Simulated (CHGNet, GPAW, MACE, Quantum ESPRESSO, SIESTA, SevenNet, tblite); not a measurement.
# Pmmn (COD entry) TiNCl, displaced supercell (72 atoms): one structure in several programs

Aim: run Pmmn (COD entry) TiNCl, displaced supercell (72 atoms) in several programs and set results side by side. A plane-wave run serves as the reference.

Program: Quantum ESPRESSO 7.5. Level of theory: Kohn-Sham DFT, PBE, SSSP efficiency 1.3.0 pseudopotentials, plane waves. Results are calculated unless marked as measured.

## Step 1: The starting structure

The cell holds 72 atoms: 24 Ti, 24 N and 24 Cl. Its edges and angles: a = 13.553 Å, b = 12.283 Å, c = 7.803 Å, α = 90.0°, β = 90.0°, γ = 90.0°. It derives from TiNCl (Pmmn (measured, COD)), repeated 4×3×1. Pmmn (COD entry) TiNCl (cell 3.258, 3.937, 7.803, 90, 90, 90), 4 x 3 x 1 conventional cells, biaxial (x, y) strain +4 %; every coordinate displaced by a Gaussian of 0.03 Å. Then every atom was moved at random, 0.05 Å r.m.s. a Cartesian component.

## Step 2: Reference: Quantum ESPRESSO, plane waves

Contents of pw.in:

```
&control
  calculation = 'scf'
  pseudo_dir = './pseudo'
  outdir = './tmp'
  disk_io = 'none'
  tprnfor = .true.
  tstress = .true.
/
&system
  ibrav = 0
  nat = 72
  ntyp = 3
  ecutwfc = 60
  ecutrho = 480
  nosym = .true.
  occupations = 'smearing'
  smearing = 'fd'
  degauss = 0.003675
/
&electrons
  conv_thr = 3.6e-07
  electron_maxstep = 100
  mixing_beta = 0.4
  mixing_mode = 'plain'
  diagonalization = 'david'
/
ATOMIC_SPECIES
Ti 47.867 Ti.upf
N 14.007 N.upf
Cl 35.450 Cl.upf
CELL_PARAMETERS angstrom
13.55328 0.00000 0.00000
0.00000 12.28344 0.00000
0.00000 0.00000 7.80300
ATOMIC_POSITIONS crystal
Ti 0.99500 0.16853 0.09541
Ti 0.12866 0.99889 0.89691
N 0.12544 0.15955 0.93986
N 0.00352 0.99799 0.04113
Cl 0.12576 0.17434 0.32227
Cl 0.99523 0.00092 0.66570
Ti 0.00190 0.49988 0.10367
Ti 0.12331 0.33132 0.90051
N 0.12621 0.49866 0.95385
N 0.00193 0.32990 0.03831
Cl 0.12595 0.50224 0.32496
Cl 0.00680 0.33539 0.66552
[... 56 atom lines left out ...]
N 0.87164 0.83332 0.95557
N 0.75386 0.66355 0.04223
Cl 0.86972 0.82187 0.33624
Cl 0.75192 0.65939 0.66660
K_POINTS gamma
```

The run is started by

```
OMP_NUM_THREADS=1 pw.x -in pw.in > output.txt
```

Log:

```text
Program PWSCF
     gamma-point specific algorithms are used
     sticks:   dense  smooth     PW     G-vecs:    dense   smooth      PW
     Sum       22699   11361   2843              1556849   550469   68815
     bravais-lattice index     =            0
     lattice parameter (alat)  =      25.6120  a.u.
     unit-cell volume          =    8766.4271 (a.u.)^3
     number of atoms/cell      =           72
     number of atomic types    =            3
     number of electrons       =       576.00
     number of Kohn-Sham states=          346
     kinetic-energy cutoff     =      60.0000  Ry
     charge density cutoff     =     480.0000  Ry
     scf convergence threshold =      3.6E-07
     mixing beta               =       0.4000
[... lines left out ...]
     number of k points=     1  Fermi-Dirac smearing, width (Ry)=  0.0037
[... lines left out ...]
     total energy              =   -4140.01680084 Ry
[... lines left out ...]
     total energy              =   -4147.95937197 Ry
[... lines left out ...]
     total energy              =   -4152.45036977 Ry
[... lines left out ...]
     c_bands:  1 eigenvalues not converged
[... lines left out ...]
     total energy              =   -4153.39804952 Ry
[... lines left out ...]
     total energy              =   -4153.39804973 Ry
[... lines left out ...]
   -51.8240 -51.8199 -51.8137 -51.8004 -51.7010 -51.6920 -51.6471 -51.6196
   -51.5973 -51.5805 -51.5784 -51.5663 -51.5634 -51.5491 -51.5227 -51.4351
[...]
7.7500   7.7907   7.7958   7.8101   7.8417   7.8584   7.9006   7.9157
     7.9428   7.9649   8.0026   8.0189   8.0495   8.0853   8.0951   8.1390
     8.1707   8.1932
     the Fermi energy is     5.9616 ev
!    total energy              =   -4153.39804968 Ry
     estimated scf accuracy    <       0.00000020 Ry
     smearing contrib. (-TS)   =      -0.00018146 Ry
     internal energy E=F+TS    =   -4153.39786823 Ry
     The total energy is F=E-TS. E is the sum of the following terms:
     one-electron contribution =   -3263.16722725 Ry
     hartree contribution      =    1799.79090704 Ry
     xc contribution           =    -787.10938076 Ry
     ewald contribution        =   -1902.91216725 Ry
     convergence has been achieved in  21 iterations
     negative rho (up, down):  3.754E-01 0.000E+00
     Forces acting on atoms (cartesian axes, Ry/au):
     atom    1 type  1   force =     0.04439769   -0.02673865   -0.04471112
     atom    2 type  1   force =    -0.04063935    0.04113383    0.07028687
     atom    3 type  2   force =     0.00117974    0.03272112    0.01803400
[...]
atom   71 type  3   force =     0.01325783    0.01051173   -0.01948500
     atom   72 type  3   force =     0.00176289    0.00793798    0.00214296
     Total force =     0.475690     Total SCF correction =     0.001615
     Computing stress (Cartesian axis) and pressure
     negative rho (up, down):  3.754E-01 0.000E+00
          total   stress  (Ry/bohr**3)                   (kbar)     P=      -58.06
  -0.00052038  -0.00000345  -0.00000685          -76.55       -0.51       -1.01
  -0.00000345  -0.00069049  -0.00001482           -0.51     -101.57       -2.18
  -0.00000685  -0.00001482   0.00002678           -1.01       -2.18        3.94
     Message from routine punch:
     Nothing written, as per user request (disk_io='none')
```

It took 19 min on 1 thread of Arm Neoverse V2, shared host; peak memory 4 GiB.

Banners, paths, timers and routine set-up lines are dropped from the logs unmarked, and long logs keep their key lines alone; longer cuts are marked.

Numbers from this run:

| Quantity | Value |
| --- | --- |
| r.m.s. force component | 0.8322 eV/Å |
| longest force | 3.915 eV/Å |
| pressure | -5.806 GPa |
| gap (highest filled to lowest empty level) | 0.6394 eV |

## Step 3: Local order

Density 2.99 g/cm³, 18.04 Å³ an atom.

g(r), total and by pair (bins of 0.2 Å):

| r (Å) | total | Cl-Cl | Cl-N | Cl-Ti | N-N | N-Ti | Ti-Ti |
| --- | --- | --- | --- | --- | --- | --- | --- |
| 1.80 | 0.06 | 0.00 | 0.00 | 0.00 | 0.00 | 0.26 | 0.00 |
| 2.00 | 2.90 | 0.00 | 0.00 | 0.00 | 0.00 | 13.01 | 0.00 |
| 2.20 | 1.56 | 0.00 | 0.00 | 0.18 | 0.00 | 6.81 | 0.00 |
| 2.40 | 1.08 | 0.00 | 0.00 | 4.85 | 0.00 | 0.00 | 0.00 |
| 2.60 | 0.62 | 0.00 | 0.00 | 2.03 | 1.53 | 0.00 | 0.00 |
| 2.80 | 1.12 | 0.00 | 0.44 | 0.00 | 9.23 | 0.00 | 0.00 |
| 3.00 | 1.17 | 0.00 | 2.02 | 0.00 | 0.41 | 0.00 | 6.03 |
| 3.20 | 0.60 | 0.51 | 0.34 | 0.00 | 0.67 | 0.00 | 3.57 |
| 3.40 | 2.07 | 2.81 | 5.16 | 0.00 | 2.65 | 0.00 | 2.80 |
| 3.60 | 0.73 | 2.18 | 1.78 | 0.00 | 0.43 | 0.00 | 0.43 |
| 3.80 | 0.84 | 4.13 | 0.00 | 0.79 | 0.00 | 0.90 | 0.00 |
| 4.00 | 1.93 | 1.67 | 0.00 | 1.99 | 1.53 | 4.38 | 1.43 |
| 4.20 | 0.39 | 1.03 | 0.00 | 0.00 | 1.04 | 0.16 | 1.15 |
| 4.40 | 0.37 | 0.10 | 1.10 | 0.00 | 0.00 | 0.50 | 0.00 |
| 4.60 | 1.09 | 0.00 | 1.03 | 0.54 | 0.00 | 3.32 | 0.00 |
| 4.80 | 1.09 | 0.00 | 0.74 | 3.89 | 0.00 | 0.28 | 0.00 |
| 5.00 | 0.69 | 0.00 | 1.46 | 1.45 | 0.00 | 0.17 | 0.00 |
| 5.20 | 1.42 | 1.44 | 0.40 | 2.79 | 1.30 | 1.12 | 1.37 |
| 5.40 | 1.01 | 1.49 | 0.00 | 1.40 | 2.60 | 0.28 | 1.68 |
| 5.60 | 0.46 | 0.34 | 0.03 | 0.20 | 1.97 | 0.00 | 1.36 |
| 5.80 | 0.91 | 2.24 | 1.79 | 0.55 | 0.00 | 0.00 | 1.30 |
| 6.00 | 1.39 | 1.39 | 3.42 | 1.83 | 0.00 | 0.32 | 0.00 |
| 6.20 | 1.19 | 1.00 | 3.16 | 0.91 | 0.00 | 0.80 | 0.00 |
| 6.40 | 0.55 | 0.04 | 0.90 | 0.22 | 1.93 | 0.11 | 0.52 |
| 6.60 | 0.87 | 0.28 | 0.68 | 0.43 | 0.37 | 1.52 | 1.90 |
| 6.80 | 1.36 | 1.43 | 1.21 | 1.52 | 0.74 | 1.25 | 2.14 |
| 7.00 | 0.90 | 0.99 | 0.38 | 0.68 | 0.00 | 2.38 | 0.26 |
| 7.20 | 0.55 | 0.04 | 1.21 | 0.16 | 0.03 | 1.09 | 0.00 |

Bonds by pair of elements; cutoffs follow the first minimum of g(r), held within bounds set by covalent radii, and pairs that aren't listed don't count as bonded:

| pair A-B | cutoff (Å) | bonds | mean length (Å) | spread (Å) | shortest (Å) | B about A | A about B |
| --- | --- | --- | --- | --- | --- | --- | --- |
| Cl-Ti | 3.07 | 48 | 2.47 | 0.087 | 2.22 | 2 | 2 |
| N-Ti | 2.7 | 96 | 2.08 | 0.072 | 1.9 | 4 | 4 |

How many atoms have how many bonded neighbours:

| element | mean | 2 | 4 | 6 |
| --- | --- | --- | --- | --- |
| Cl | 2 | 24 | 0 | 0 |
| N | 4 | 0 | 24 | 0 |
| Ti | 6 | 0 | 0 | 24 |

## Step 4: The ladder

The programs:
- CHGNet: machine-learned potential, published weights.
- GPAW 26.7.0: PAW with atomic orbitals (LCAO), plane waves or a real-space grid of spacing h.
- MACE: machine-learned potential, published weights.
- Quantum ESPRESSO 7.5: plane waves; labels (QE) give functional, pseudopotential set and cutoffs of waves/density.
- SIESTA 5.4.2: numerical atomic orbitals, whose automatically made sets are far from complete, with PseudoDojo norm-conserving potentials that we converted to its format (checked against plane waves on the same files for H, C, O, Si, Ge and Ca alone); labels give functional, basis size, energy shift and mesh cutoff.
- SevenNet: machine-learned potential, published weights.
- tblite 0.8.0: extended tight binding, driven from Python.

All use the same cell and atoms; the electronic-structure runs use the same k-mesh, and an electronic temperature of 580 K (0.05 eV) where levels are smeared.

Differences are against the plane-wave reference, forces as r.m.s. over components; share is that over the reference's r.m.s. force, slope the least-squares factor from reference forces to these. Total energies of different programs have different zeros and aren't compared.

| run | Δ force, r.m.s. (meV/Å) | share (%) | slope | Δ pressure (GPa) | Δ gap (eV) | cores | CPU time | memory (GiB) |
| --- | --- | --- | --- | --- | --- | --- | --- | --- |
| reference | - | - | - | - | - | 1 | 19 min | 4.0 |
| CHGNet r2SCAN potential | 432 | 51.9 | 0.515 | 0.0048 | - | - | - | - |
| GPAW PBE, LCAO dzp, h 0.18 Å | 115 | 13.9 | 0.999 | - | -0.051 | - | - | - |
| GPAW PBE, LCAO szp(dzp), h 0.18 Å (coarse) | 140 | 16.9 | 1.021 | - | -0.141 | - | - | - |
| MACE MPA-0 medium potential | 175 | 21.0 | 0.831 | 0.713 | - | - | - | - |
| QE PBE, sssp-1.3.0-efficiency, 35/280 Ry (coarse) | 4.91 | 0.590 | 0.999 | -0.771 | -0.002 | 2 | 10 min | 1.9 |
| SIESTA PBE, DZ, shift 0.01 Ry, mesh 500 Ry (coarse) | 162 | 19.4 | 1.123 | -2.60 | -0.116 | - | - | - |
| SIESTA PBE, DZP, shift 0.01 Ry, mesh 200 Ry | 56.5 | 6.78 | 0.987 | -1.04 | -0.120 | - | - | - |
| SIESTA PBE, DZP, shift 0.01 Ry, mesh 500 Ry | 55.9 | 6.72 | 0.986 | -1.05 | -0.120 | - | - | - |
| SevenNet l3i5 potential | 174 | 20.9 | 0.829 | 0.399 | - | - | - | - |
| tblite GFN1-xTB | 428 | 51.4 | 0.571 | -4.59 | - | - | - | - |

Rows marked coarse were listed beforehand as settings not expected to be converged; some can still land near the reference.

CPU time is summed over cores on a shared host, where runs went side by side, so it is rough. Memory under MPI is the largest rank's times the ranks.

Mean charges by element (e), by run and scheme:

| run | scheme | Ti | N | Cl |
| --- | --- | --- | --- | --- |
| SIESTA PBE, DZP, shift 0.01 Ry, mesh 200 Ry | Hirshfeld | +0.34 | -0.29 | -0.05 |
| SIESTA PBE, DZP, shift 0.01 Ry, mesh 500 Ry | Hirshfeld | +0.34 | -0.29 | -0.05 |
| tblite GFN1-xTB | Mulliken | +0.62 | -0.49 | -0.12 |

Within one program, basis, potentials and functional, energies share a zero. Each run against its twin at the usual cutoff or grid and solver:

| run | twin | Δ energy (meV/atom) | Δ force, r.m.s. (meV/Å) | CPU time over the twin's |
| --- | --- | --- | --- | --- |
| QE PBE, sssp-1.3.0-efficiency, 35/280 Ry | sssp-1.3.0-efficiency, 60/480 Ry | 15.2 | 4.91 | 0.54 (this twin ran on 1 cores) |
| SIESTA PBE, DZP, shift 0.01 Ry, mesh 200 Ry | DZP, shift 0.01 Ry, mesh 500 Ry | -0.188 | 4.24 | - |

A second geometry, displaced anew (every atom was moved at random, 0.04 Å r.m.s. a Cartesian component), gives an energy difference that all programs can be tested on. The reference puts it at -7.246 meV/atom.

| run | energy less the first geometry's (meV/atom) | error (meV/atom) | force share at the second geometry (%) |
| --- | --- | --- | --- |
| GPAW PBE, LCAO dzp, h 0.18 Å | -8.121 | -0.875 | 14.5 |
| SevenNet l3i5 potential | -6.073 | 1.17 | 20.5 |
| tblite GFN1-xTB | -3.217 | 4.03 | 52.1 |
| MACE MPA-0 medium potential | -6.927 | 0.318 | 23.5 |
| CHGNet r2SCAN potential | -2.454 | 4.79 | 51.3 |
| SIESTA PBE, DZP, shift 0.01 Ry, mesh 500 Ry | -6.862 | 0.383 | 7.28 |
| GPAW PBE, LCAO szp(dzp), h 0.18 Å | -8.231 | -0.985 | 17.3 |
| QE PBE, sssp-1.3.0-efficiency, 35/280 Ry | -7.254 | -0.0084 | 0.662 |
| SIESTA PBE, DZP, shift 0.01 Ry, mesh 200 Ry | -6.859 | 0.386 | 7.29 |
| SIESTA PBE, DZ, shift 0.01 Ry, mesh 500 Ry | -7.783 | -0.538 | 20.1 |

## Step 5: What came out

| Property | Result |
| --- | --- |
| reference r.m.s. force component | 0.832 eV/Å |
| nearest in forces | QE PBE, sssp-1.3.0-efficiency, 35/280 Ry (coarse), 0.59 % |
| farthest in forces | CHGNet r2SCAN potential, 52 % |

**Reading.** The PBE runs in local orbitals, coarse settings apart, differ by 6.7 % (SIESTA PBE, DZP, shift 0.01 Ry, mesh 500 Ry) to 14 % (GPAW PBE, LCAO dzp, h 0.18 Å); basis, grid and potentials can all enter. Tight binding differs by 51 % (tblite GFN1-xTB); it is another model, with fitted parameters of its own, and the xTB methods hold dispersion. Machine-learned potentials differ by 21 % (SevenNet l3i5 potential) to 52 % (CHGNet r2SCAN potential); they were trained on other programs' data, some at another functional. Among those trained on PBE data the slope goes as low as 0.83, which softening far from their training structures can give, though the reference's k-sampling is untested too. Runs with settings chosen to be coarse differ by 0.59 % (QE PBE, sssp-1.3.0-efficiency, 35/280 Ry) to 19 % (SIESTA PBE, DZ, shift 0.01 Ry, mesh 500 Ry), their programs' other errors included. SIESTA PBE, DZ, shift 0.01 Ry, mesh 500 Ry stiffens the forces by a factor of 1.12 while following their directions (correlation 0.991); the slopes of the 3 SIESTA runs lie between 0.99 and 1.12. At the same functional, gaps differ from the reference's 0.639 eV by between -0.14 and -0.00 eV. These are spacings on the run's k-points, which needn't hold the band edges. In pressure, SIESTA PBE, DZ, shift 0.01 Ry, mesh 500 Ry misses by -2.6 GPa, at the same functional. Charges hang on model, scheme and program or settings: among these rows the mean for Ti runs from +0.34 to +0.62 e. The energy difference between the two geometries, -7.25 meV/atom in the reference, is met best by QE PBE, sssp-1.3.0-efficiency, 35/280 Ry (coarse) (-0.0084) and worst by CHGNet r2SCAN potential (+4.79). In the reference: filled and empty levels are parted by 0.639 eV on the run's k-points; the mesh holds the band edges only if they fold onto it, so the gap at this level can be narrower or closed, while semilocal functionals tend to narrow gaps against experiment. In the reference: for some of the pairs, g(r) has its first main peak near 2.47 Å (Cl-Ti), 2.78 Å (N-N), 2.07 Å (N-Ti) and 3.08 Å (Ti-Ti). Periodic xTB results under one method name differ between programs and library versions. The reference's pressure holds the uncorrected Pulay stress of its 60 Ry basis, so small pressure differences, and their order, may be the reference's own error. Machine-learned potentials mimic data converged in k, so the reference's own k-point error enters their differences. The reference's stress is far from hydrostatic: its diagonal is -7.7, -10.2, 0.4 GPa, compression counted positive. The reference's pressure of -5.8 GPa belongs to a cell and atoms that aren't relaxed at this level. The runs have no spin polarisation, so any moments at edges, vacancies or dangling bonds can't form. The electronic-structure runs sample only Γ, in a cell whose shortest periodic width is 8 Å.

[Also dropped from logs without a mark: logging warnings of Python, and SIESTA's first energy breakdown and zero terms.]

[Logs are printed without paths, hosts, clocks, repeated set-up lines and the standing remarks that a program may print on its own settings, such as how far it seeks lower states.]

[Hosts, paths, dates, database ids (printed as entryN), source tags and the programs' standing remarks are cut or masked in the printed files.]
